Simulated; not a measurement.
# V_S in CdS (P6_3mc), charge +1

One charge state (+1) of a vacancy in CdS (P6_3mc), run in a cell of 72 host atoms with 1 S taken out.

Main program and level: unnamed code; plane-wave PAW DFT, r2SCAN and PBEsol; relaxation and single points of a defect supercell at fixed charge in a uniform background.

Most raw output is cut from this account.

### 1. Starting point

The cell holds 71 atoms: 36 Cd and 35 S. Cell: a = 12.492 Å, b = 12.492 Å, c = 13.535 Å, α = 90.0°, β = 90.0°, γ = 120.0°. It derives from CdS (space group P6_3mc). Nearest the centre at fractional (0.556, 0.444, 0.438): Cd61 at 2.54 Å, Cd30 at 2.54 Å, Cd37 at 2.54 Å, Cd33 at 2.55 Å, S63 at 4.15 Å, S32 at 4.15 Å, S59 at 4.15 Å, S28 at 4.15 Å. The cell carries charge +1.

As a file:

```xyz
71
Lattice="12.4917 0.0000 0.0000 -6.2458 10.8181 0.0000 0.0000 0.0000 13.5350" Properties=species:S:1:pos:R:3 pbc="T T T"
Cd    2.0819    1.2020    3.3845
Cd    0.0000    2.4040    0.0007
S     2.0819    1.2020    5.9344
S     0.0000    2.4040    2.5506
Cd    2.0819    1.2020   10.1520
Cd    0.0000    2.4040    6.7682
S     2.0819    1.2020   12.7019
S     0.0000    2.4040    9.3181
Cd    0.0000    4.8080    3.3845
Cd   -2.0819    6.0101    0.0007
S     0.0000    4.8080    5.9344
S    -2.0819    6.0101    2.5506
Cd    0.0000    4.8080   10.1520
Cd   -2.0819    6.0101    6.7682
S     0.0000    4.8080   12.7019
S    -2.0819    6.0101    9.3181
Cd   -2.0819    8.4141    3.3845
Cd   -4.1639    9.6161    0.0007
S    -2.0819    8.4141    5.9344
S    -4.1639    9.6161    2.5506
Cd   -2.0819    8.4141   10.1520
Cd   -4.1639    9.6161    6.7682
S    -2.0819    8.4141   12.7019
S    -4.1639    9.6161    9.3181
Cd    6.2458    1.2020    3.3845
Cd    4.1639    2.4040    0.0007
S     6.2458    1.2020    5.9344
S     4.1639    2.4040    2.5506
Cd    6.2458    1.2020   10.1520
Cd    4.1639    2.4040    6.7682
S     6.2458    1.2020   12.7019
S     4.1639    2.4040    9.3181
Cd    4.1639    4.8080    3.3845
Cd    2.0819    6.0101    0.0007
S     2.0819    6.0101    2.5506
Cd    4.1639    4.8080   10.1520
Cd    2.0819    6.0101    6.7682
S     4.1639    4.8080   12.7019
S     2.0819    6.0101    9.3181
Cd    2.0819    8.4141    3.3845
Cd    0.0000    9.6161    0.0007
S     2.0819    8.4141    5.9344
S     0.0000    9.6161    2.5506
Cd    2.0819    8.4141   10.1520
Cd    0.0000    9.6161    6.7682
S     2.0819    8.4141   12.7019
S     0.0000    9.6161    9.3181
Cd   10.4097    1.2020    3.3845
Cd    8.3278    2.4040    0.0007
S    10.4097    1.2020    5.9344
S     8.3278    2.4040    2.5506
Cd   10.4097    1.2020   10.1520
Cd    8.3278    2.4040    6.7682
S    10.4097    1.2020   12.7019
S     8.3278    2.4040    9.3181
Cd    8.3278    4.8080    3.3845
Cd    6.2458    6.0101    0.0007
S     8.3278    4.8080    5.9344
S     6.2458    6.0101    2.5506
Cd    8.3278    4.8080   10.1520
Cd    6.2458    6.0101    6.7682
S     8.3278    4.8080   12.7019
S     6.2458    6.0101    9.3181
Cd    6.2458    8.4141    3.3845
Cd    4.1639    9.6161    0.0007
S     6.2458    8.4141    5.9344
S     4.1639    9.6161    2.5506
Cd    6.2458    8.4141   10.1520
Cd    4.1639    9.6161    6.7682
S     6.2458    8.4141   12.7019
S     4.1639    9.6161    9.3181
```

The host's dielectric constants go in as inputs: (6.29, 6.29, 6.38) for the electrons alone, (9.82, 9.82, 10.49) with the ions, computed on the host (DFPT, PBEsol, on the r2SCAN cell), and a cell off the functional's own equilibrium shifts the ionic part.

The cell's shortest repeat is 12.5 Å.

The run is spin-polarised, with the moment locked to 1 μB.

### 2. Geometry, r2SCAN

Each atom starts 0.05 Å or so off its site in a random direction: a symmetric start keeps its symmetry, and would miss off-centre moves and Jahn–Teller distortions. Forces are taken at one point at (¼, ¼, ¼). The cell holds 1 electron fewer than the neutral one, with a uniform background that keeps it neutral on the whole. The electron count is odd, so at least one spin is unpaired; this run locks the moment at 1 μB.

File qp1_M1.relax/input.yaml:

```yaml
crystal:
  lattice:
    - [4.16389211, -3.0e-08, 0.0]
    - [-2.08194603, 3.60603636, 0.0]
    - [0.0, 0.0, 6.76750658]
  atoms:
    - { symbol: Cd, position: [0.66666667, 0.33333333, 0.50010523] }
    - { symbol: Cd, position: [0.33333333, 0.66666667, 0.00010523] }
    - { symbol: S, position: [0.66666667, 0.33333333, 0.87689477] }
    - { symbol: S, position: [0.33333333, 0.66666667, 0.37689477] }
  supercell: [3, 3, 2]
  defects: [{ vacancy: 34 }]
total_charge: 1
basis:
  ecutwfc: 500
  xc_grid: 2
hamiltonian:
  xc: r2scan
  pseudopotentials: { kind: paw, paw: { folder: soft_1 } }
kpoints:
  mp_grid: { grid: [1, 1, 1], shift: [0.25, 0.25, 0.25] }
magnetization:
  spin_polarized: true
  initial_magnetization: 1
  spin_locking: { lock_magnetization: hard }
scf:
  occupations: { method: fixed }
  max_iter: 60
output:
  forces: true
  charged_corrections: { epsilon: [6.29, 6.29, 6.38], static_epsilon: [9.82, 9.82, 10.49] }
relax:
  f_tol: 0.02
  max_steps: 80
  random_displacement: { amplitude: 0.05, seed: 8466 }
checkpoint:
  write: "../qp1_M1.relax.run"
  compress: false
  write_wavefunctions: true
  write_every: 100000
```

Launch:

```bash
> dft run input.yaml --threads 6 --pin off --max-ram 37683MiB --backend cuda --events-out ev --progress --plain --runs-dir out
```

It took 40 s on 1 × NVIDIA H100 80GB HBM3 with 6 threads of AMD EPYC 7R13 (Zen 3), shared host; peak memory 4.7 GiB.

The steps of the relaxation:

| step | energy less that of the first step (eV) | largest force component (eV/Å) |
| --- | --- | --- |
| 1 | 0.0000 | 0.6618 |
| 2 | -0.6126 | 0.1572 |
| 3 | -0.6354 | 0.1724 |
| 4 | -0.6539 | 0.1213 |
| 5 | -0.6767 | 0.0895 |
| 6 | -0.6858 | 0.0812 |
| 7 | -0.6893 | 0.0847 |
| 8 | -0.6944 | 0.0504 |
| 9 | -0.6971 | 0.0582 |
| 10 | -0.6992 | 0.0113 |
| 11 | -0.6992 | 0.0112 |

The atoms that moved most (Å, from the sites as typed, ahead of the random displacement, the mean shift of all atoms taken out):

```csv
atom,dx,dy,dz,length
Cd30,-0.011,-0.444,0.145,0.467
Cd61,0.374,0.230,0.142,0.461
Cd37,0.155,-0.088,-0.208,0.274
Cd33,-0.136,0.080,0.155,0.221
S39,0.043,-0.025,-0.160,0.167
S28,-0.023,0.094,0.089,0.131
S59,-0.092,-0.027,0.089,0.131
S35,-0.068,0.041,0.003,0.080
```

The largest force component ends at 0.0112 eV/Å, within the tolerance of 0.02 eV/Å. The energy fell by 0.70 eV, counted from the randomly displaced start.

The atoms nearest to the centre after the run:

```csv
atom,distance (Å)
Cd37,2.311
Cd33,2.403
Cd61,3.003
Cd30,3.012
S39,3.990
S59,4.026
S28,4.027
S42,4.118
S11,4.119
S63,4.176
```

### 3. Single point on the relaxed structure

Defect states can disperse in a cell of this size, so the energy is taken again at a 2×2×2 shifted mesh, on the relaxed structure. This run also reports how far each state near the gap is spread, and the spin density at the nuclei.

The sampling is now a 2×2×2 shifted mesh.

File qp1_M1.point/input.yaml:

```yaml
crystal:
  checkpoint: "../qp1_M1.relax.run"
  host: checkpoint
total_charge: 1
basis:
  ecutwfc: 500
  xc_grid: 2
hamiltonian:
  xc: r2scan
  pseudopotentials: { kind: paw, paw: { folder: soft_1 } }
kpoints:
  mp_grid: { grid: [2, 2, 2], shift: [0.5, 0.5, 0.5] }
magnetization:
  spin_polarized: true
  initial_magnetization: 1
  spin_locking: { lock_magnetization: hard }
scf:
  occupations: { method: fermi_dirac, width: 0.01 }
  max_iter: 60
output:
  forces: true
  eigenvalues: true
  charged_corrections:
    epsilon: [6.29, 6.29, 6.38]
    static_epsilon: [9.82, 9.82, 10.49]
    defect_position: [0.555556, 0.444444, 0.438447]
  eigenstates: { localisation: true }
  populations: true
  efg: {}
  band_densities: [{ bands: [v1, v1] }, { bands: [c1, c1] }]
  write_density: true
  write_potential: true
  volumetric_format: npy
  elf: true
checkpoint:
  read: "../qp1_M1.relax.run"
  write: "../qp1_M1.point.run"
  compress: false
  write_wavefunctions: false
  write_every: 100000
```

Run time: 49 s. Hardware: 1 × NVIDIA H100 80GB HBM3 with 6 threads; peak memory 5.9 GiB.

Under r2SCAN at a 2×2×2 shifted mesh the largest force component on this structure is 0.03 eV/Å.

States next to the filling edge at the first k-point, on the run's own zero (eigenstates.tsv). The participation number counts the atoms that a state is spread over, of 71; bands count from 0.

| spin | band | energy (eV) | occupation | participation | largest share on | share |
| --- | --- | --- | --- | --- | --- | --- |
| down | 458 | 5.726 | 1.00 | 41.0 | S71 | 0.05 |
| down | 459 | 5.781 | 1.00 | 43.3 | S15 | 0.05 |
| down | 460 | 5.801 | 1.00 | 41.6 | S62 | 0.05 |
| down | 461 | 5.828 | 1.00 | 42.0 | S43 | 0.04 |
| down | 462 | 5.948 | 1.00 | 45.4 | S67 | 0.04 |
| down | 463 | 5.999 | 1.00 | 42.3 | S23 | 0.05 |
| down | 464 | 7.846 | 0.00 | 8.2 | Cd37 | 0.25 |
| down | 465 | 8.902 | 0.00 | 57.4 | Cd61 | 0.05 |
| down | 466 | 9.222 | 0.00 | 32.2 | Cd30 | 0.11 |
| down | 467 | 9.331 | 0.00 | 35.4 | Cd33 | 0.08 |
| down | 468 | 9.631 | 0.00 | 23.7 | Cd61 | 0.15 |
| up | 459 | 5.774 | 1.00 | 43.4 | S15 | 0.05 |
| up | 460 | 5.795 | 1.00 | 41.1 | S62 | 0.06 |
| up | 461 | 5.822 | 1.00 | 42.1 | S43 | 0.04 |
| up | 462 | 5.942 | 1.00 | 45.0 | S67 | 0.04 |
| up | 463 | 5.992 | 1.00 | 41.5 | S23 | 0.05 |
| up | 464 | 7.050 | 1.00 | 7.3 | Cd37 | 0.27 |
| up | 465 | 8.847 | 0.00 | 56.9 | Cd61 | 0.05 |
| up | 466 | 9.134 | 0.00 | 25.1 | Cd37 | 0.11 |
| up | 467 | 9.238 | 0.00 | 24.8 | Cd30 | 0.13 |
| up | 468 | 9.549 | 0.00 | 24.9 | Cd61 | 0.14 |
| up | 469 | 9.726 | 0.00 | 55.3 | Cd2 | 0.04 |

Under r2SCAN at the first k-point of a 2×2×2 shifted mesh, the highest filled state is spin up, spread over 7 of 71 atoms, and the lowest empty one, 0.80 eV above it, is spin down, spread over 8 of 71 atoms.

Löwdin populations of the atoms near the centre, and their excess over far atoms of the same element, which can also hold differences between inequivalent host sites (the log counts sites from 0):

```
atom  distance from the centre (Å)  electrons  excess
Cd37                          2.31     18.906   0.206
Cd33                          2.40     18.869   0.169
Cd61                          3.00     18.761   0.061
Cd30                          3.01     18.760   0.060
 S39                          3.99      7.100  -0.008
 S59                          4.03      7.102  -0.005
 S28                          4.03      7.102  -0.005
 S42                          4.12      7.106  -0.001
```

The largest moments in the atoms' spheres: Cd37 0.05, Cd33 0.04, S35 0.03, S42 0.03, S11 0.03, S59 0.02 μB.

Contact couplings A = (2/3) μ0 ge μB gN μN ρs / (2S h), for each element's most abundant magnetic isotope:

```
atom  isotope  distance from the centre (Å)  contact spin density (e/Å³)  A (MHz)
Cd37    111Cd                          2.31                         11.8  -1660.1
Cd33    111Cd                          2.40                         7.83  -1104.5
Cd14    111Cd                          6.35                        0.483    -68.2
Cd45    111Cd                          6.35                        0.480    -67.7
Cd34    111Cd                          6.42                        0.329    -46.4
Cd57    111Cd                          6.33                        0.217    -30.6
Cd26    111Cd                          6.34                        0.216    -30.5
Cd22    111Cd                          6.41                        0.198    -27.9
Cd61    111Cd                          3.00                        0.164    -23.1
Cd30    111Cd                          3.01                        0.155    -21.9
```

Spin density in the ac plane at fractional y = 0.444, through the centre, with atoms of Cd and S within 0.45 Å of it.

Values in units of 1e-2 e/Å³, 13 rows by 16 columns, each cell a mean:
```
 0.0  0.0  0.0  0.1  0.1  0.0  0.0  0.0  0.0  0.0  0.0  0.0  0.0  0.1  0.0  0.0
 0.0  0.0  0.0  0.1  0.0  0.0  0.0  0.0  0.0  0.0  0.0  0.0  0.0  0.0  0.0  0.0
 0.0  0.0  0.0  0.0  0.0  0.0  0.0  0.0  0.0  0.0  0.0  0.0  0.0  0.0  0.0  0.0
 0.0  0.0  0.0  0.0  0.0  0.0  0.0  0.0  0.0  0.0  0.0  0.0  0.0  0.0  0.0  0.0
 0.0  0.0  0.0  0.0  0.0  0.0  0.0  0.0  0.0  0.0  0.0  0.0  0.0  0.0  0.0  0.0
 0.0  0.0  0.0  0.0  0.0  0.0  0.3  0.6  0.5  0.3  0.1  0.0  0.0  0.0  0.0  0.0
 0.1  0.2  0.4  0.2  0.7  0.2  1.9  3.0  2.2  1.1  0.5  0.2  0.0  0.1  0.1  0.1
 0.1  0.3  0.9  0.4  1.2  0.1  1.8  3.8  3.6  2.2  0.9  0.2  0.0  0.2  0.1  0.3
 0.0  0.0  0.1  0.0  0.0  0.0  0.7  2.6  2.9  2.5  1.0  0.1  0.0  0.0  0.0  0.0
 0.0  0.0  0.0  0.0  0.0  0.0  0.0  0.5  0.4  0.3  0.3  0.0  0.0  0.0  0.0  0.0
 0.0  0.0  0.0  0.0  0.0  0.0  0.1  0.0 -0.2 -0.1  0.0  0.0  0.0  0.0  0.0  0.0
 0.0  0.0  0.0  0.0  0.0  0.0  0.0  0.0  0.0  0.0  0.0  0.0  0.0  0.0  0.0  0.0
 0.0  0.0  0.0  0.0  0.0  0.0  0.0  0.0  0.0  0.0  0.0  0.0  0.0  0.0  0.0  0.0
```
Columns run along a (12.5 Å), rows up along c (13.5 Å). Atoms in or near the plane, at fractional coordinates: Cd at (0.22, 0.25), S at (0.22, 0.44), Cd at (0.23, 0.75), S at (0.22, 0.94), Cd at (0.55, 0.26), Cd at (0.55, 0.75), S at (0.55, 0.94), Cd at (0.89, 0.25), S at (0.89, 0.44), Cd at (0.89, 0.75), S at (0.89, 0.94).

Electrostatic potential energy in the ac plane at fractional y = 0.444, through the centre, with atoms of Cd and S within 0.45 Å of it. With pseudopotentials it is smooth inside the atoms' cores, unlike the true potential.

Values in eV, 13 rows by 16 columns, each cell a mean:
```
  8   8  -2 -26 -14   8   8   5 -24 -23   6   8   8 -16 -27  -2
 11  11   6 -11  -1  11  11   9  -6  -6   9  11  11   1  -9   7
 10  11   3 -12  -5   9  11   6 -11 -11   6  11   9  -5 -15  -1
  9   9  -2 -22 -14   7   9   3 -19 -18   4   9   8 -10 -21  -5
 10  10   9   5   7  10   9  10   7   7  10  10  10   9   7  10
 10   9  11  11  11  10   9  10  11  11  11  10  10  11  11  11
  7   6   5 -11  -2   7   4   7  11  11  10   9   9  -1 -12   4
 10  10   0 -25 -15   8   8   9  11  11  11  11  10 -11 -26  -4
 11  11   7  -1   5  10  11   7  -2   1   9  11  11   5   0   8
 10  10  -7 -24 -13   8  10  -2 -23 -19   5  10   8 -14 -24  -5
  9   9   3  -9  -1   9   9   7  -2   0   9   9   9  -2  -9   4
 11  11  11  10  11  11  11  11  11  11  11  10  11  11  10  11
  8   8  10   8   9   9   7   9   8   8   9   7   8   8   6  10
```
Columns run along a (12.5 Å; values clipped at the 3rd and 97th percentile), rows up along c (13.5 Å). Atoms in or near the plane, at fractional coordinates: Cd at (0.22, 0.25), S at (0.22, 0.44), Cd at (0.23, 0.75), S at (0.22, 0.94), Cd at (0.55, 0.26), Cd at (0.55, 0.75), S at (0.55, 0.94), Cd at (0.89, 0.25), S at (0.89, 0.44), Cd at (0.89, 0.75), S at (0.89, 0.94).

Valence density in the ac plane at fractional y = 0.444, through the centre, with atoms of Cd and S within 0.45 Å of it. It is the smooth field of the valence electrons, not physical close to the nuclei.

Values in e/Å³, 13 rows by 16 columns, each cell a mean:
```
 0  0  1  1  1  0  0  0  1  1  0  0  0  1  1  1
 0  0  0  1  1  0  0  0  1  1  0  0  0  0  1  0
 0  0  0  5  2  0  0  0  4  4  0  0  0  2  7  1
 0  0  1 12  5  0  0  0  8  8  0  0  0  3 11  1
 0  0  0  0  0  0  0  0  0  0  0  0  0  0  0  0
 0  0  0  0  0  0  0  0  0  0  0  0  0  0  0  0
 0  0  0  1  1  0  0  0  0  0  0  0  0  1  1  0
 0  0  1  1  1  0  0  0  0  0  0  0  0  1  1  1
 0  0  0  1  0  0  0  0  1  1  0  0  0  0  1  0
 0  0  2 14  4  0  0  1 12  7  0  0  0  5 14  1
 0  0  1  3  1  0  0  0  1  1  0  0  0  1  3  0
 0  0  0  0  0  0  0  0  0  0  0  0  0  0  0  0
 0  0  0  0  0  0  0  0  0  0  0  0  0  0  0  0
```
Columns run along a (12.5 Å), rows up along c (13.5 Å). Atoms in or near the plane, at fractional coordinates: Cd at (0.22, 0.25), S at (0.22, 0.44), Cd at (0.23, 0.75), S at (0.22, 0.94), Cd at (0.55, 0.26), Cd at (0.55, 0.75), S at (0.55, 0.94), Cd at (0.89, 0.25), S at (0.89, 0.44), Cd at (0.89, 0.75), S at (0.89, 0.94).

### 4. Single point, PBEsol

PBEsol on the same structure is run to see how far the result rests on the functional, though not on the errors that semilocal functionals share; the sampling changes too, to one point at (¼, ¼, ¼), so differences hold both changes. This run also reports how far each state near the gap is spread, and the spin density at the nuclei.

The sampling is now one point at (¼, ¼, ¼).

qp1_M1.pbesol/input.yaml, as its differences from qp1_M1.point/input.yaml of step 3:

```diff
@@ -5,9 +5,9 @@
 basis:
-  ecutwfc: 500
+  ecutwfc: 420
   xc_grid: 2
 hamiltonian:
-  xc: r2scan
-  pseudopotentials: { kind: paw, paw: { folder: soft_1 } }
+  xc: pbesol
+  pseudopotentials: { kind: paw, paw: { folder: soft_1 }, xc_functional: pbe }
 kpoints:
-  mp_grid: { grid: [2, 2, 2], shift: [0.5, 0.5, 0.5] }
+  mp_grid: { grid: [1, 1, 1], shift: [0.25, 0.25, 0.25] }
 magnetization:
@@ -33,6 +33,4 @@
   volumetric_format: npy
-  elf: true
 checkpoint:
-  read: "../qp1_M1.relax.run"
-  write: "../qp1_M1.point.run"
+  write: "../qp1_M1.pbesol.run"
   compress: false
```

Run time: 16 s. Hardware: 1 × NVIDIA H100 80GB HBM3 with 6 threads; peak memory 2.2 GiB.

Under PBEsol at one point at (¼, ¼, ¼) the largest force component on this structure is 0.16 eV/Å, so it isn't at rest in these settings.

Under PBEsol at one point at (¼, ¼, ¼), the highest filled state is spin up, spread over 8 of 71 atoms, and the lowest empty one, 0.49 eV above it, is spin down, spread over 9 of 71 atoms.

The largest moments in the atoms' spheres: Cd37 0.05, Cd33 0.04, S35 0.03, S42 0.03, S11 0.03, S28 0.02 μB.

Contact couplings A = (2/3) μ0 ge μB gN μN ρs / (2S h), for each element's most abundant magnetic isotope:

| atom | isotope | distance from the centre (Å) | contact spin density (e/Å³) | A (MHz) |
| --- | --- | --- | --- | --- |
| Cd37 | 111Cd | 2.31 | 11.3 | -1590.6 |
| Cd33 | 111Cd | 2.40 | 7.85 | -1107.7 |
| Cd14 | 111Cd | 6.35 | 0.482 | -68.0 |
| Cd45 | 111Cd | 6.35 | 0.429 | -60.5 |
| Cd34 | 111Cd | 6.42 | 0.365 | -51.5 |

Spin density in the ac plane at fractional y = 0.444, through the centre, with atoms of Cd and S within 0.45 Å of it.

Ten even steps from '0' (-0.61 × 1e-2 e/Å³) to '9' (3.58 × 1e-2 e/Å³), each cell a mean:
```
11111111111111111111111111111111111
11111111111111111111111111111111111
11111111111111111111111111111111111
11111111111111111111111111111111111
11111111111111111111111111111111111
11111111111111111111111111111111111
11111111111111111111111111111111111
11111111111111111111111111111111111
11111111111111111111111111111111111
11111111111111111111111111111111111
11111111111112233332221111111111111
11111111121123566654322221111111111
11122321353124799875433221111111221
11122442253124689987543221111221221
11112221232113579999754221111111111
11111111111112357999864321111111111
11111111111111235533454211111111111
11111111111111123224122111111111111
11111111111111111100011111111111111
11111111111111111111111111111111111
11111111111111111111111111111111111
11111111111111111111111111111111111
11111111111111111111111111111111111
11111111111111111111111111111111111
```
Columns run along a (12.5 Å), rows up along c (13.5 Å). Atoms in or near the plane, at fractional coordinates: Cd at (0.22, 0.25), S at (0.22, 0.44), Cd at (0.23, 0.75), S at (0.22, 0.94), Cd at (0.55, 0.26), Cd at (0.55, 0.75), S at (0.55, 0.94), Cd at (0.89, 0.25), S at (0.89, 0.44), Cd at (0.89, 0.75), S at (0.89, 0.94).

From the caveats of place-levels on the r2SCAN run of this state at a 2×2×2 shifted mesh, each cut to its opening words:

- charge +1 (1 μB): its displacements don't fall off away from the defect: farther atoms stand 0.037 Å off the host's places
- charge +1 (1 μB): flagged: stability check not made

### 5. What came out

| Property | Result |
| --- | --- |
| charge | +1 |
| total moment | 1.00 μB, locked in the input |
| energy gained in the first finished relaxation of this state as set up | 0.70 eV, from the randomly displaced start |
| largest displacement from the ideal sites (r2SCAN) | 0.47 Å |
| atoms nearest to the centre (r2SCAN) | Cd 2.31, Cd 2.40, Cd 3.00, Cd 3.01, S 3.99, S 4.03, S 4.03 Å |
| highest filled state at the first k-point (r2SCAN, 2×2×2 shifted mesh) | spin up, spread over 7 of 71 atoms |
| lowest empty state at the first k-point (r2SCAN, 2×2×2 shifted mesh) | 0.80 eV above it, spin down, spread over 8 of 71 atoms |
| largest contact hyperfine coupling (r2SCAN, 2×2×2 shifted mesh) | -1660 MHz (111Cd, Cd37) |
| highest filled state at the first k-point (PBEsol, one point at (¼, ¼, ¼)) | spin up, spread over 8 of 71 atoms |
| lowest empty state at the first k-point (PBEsol, one point at (¼, ¼, ¼)) | 0.49 eV above it, spin down, spread over 9 of 71 atoms |

In words: At charge +1 the cell relaxes by 0.70 eV from its start (a figure that depends in part on that start) in its first finished relaxation; after the last one (r2SCAN) atoms stand up to 0.47 Å from the ideal sites; at the first k-point (r2SCAN, 2×2×2 shifted mesh) the highest filled state is spread over 7 of 71 atoms and the lowest empty one lies 0.80 eV above it. place-levels (r2SCAN) holds charge +1 at 1 μB, and puts (+2/+1) at 1.49 eV (no change of the lowest state) and (+1/0) at 0.56 eV (no change of the lowest state) above the valence top, with a gap of 1.63 eV. The energy fell by 0.699 eV from the randomly displaced start; against the sites as typed, Cd30 ends farthest off, by 0.47 Å, once the mean shift is taken out. Against a neutral run at the same places, place-levels reads the difference in charge as narrow (1.37 Å where it is widest against the cell, wide from 2.34 Å); the carrier so read can be that of either run. Limits (r2SCAN results): r2SCAN makes the gap too small and tends to spread out bound carriers; spin–orbit coupling, which can matter with heavy atoms, is left out.

[Logs are printed without paths, hosts, clocks, repeated set-up lines and the standing remarks that a program may print on its own settings, such as how far it seeks lower states.]

[Hosts, paths, dates, database ids (printed as entryN), source tags and the programs' standing remarks are cut or masked in the printed files.]

[A defect's name tells the site on which it was built; relaxed atoms can leave that site.]

[For some hosts the program warned that the k-mesh of the response run may be too coarse for force constants and the static dielectric constant; such warnings are not shown here.]
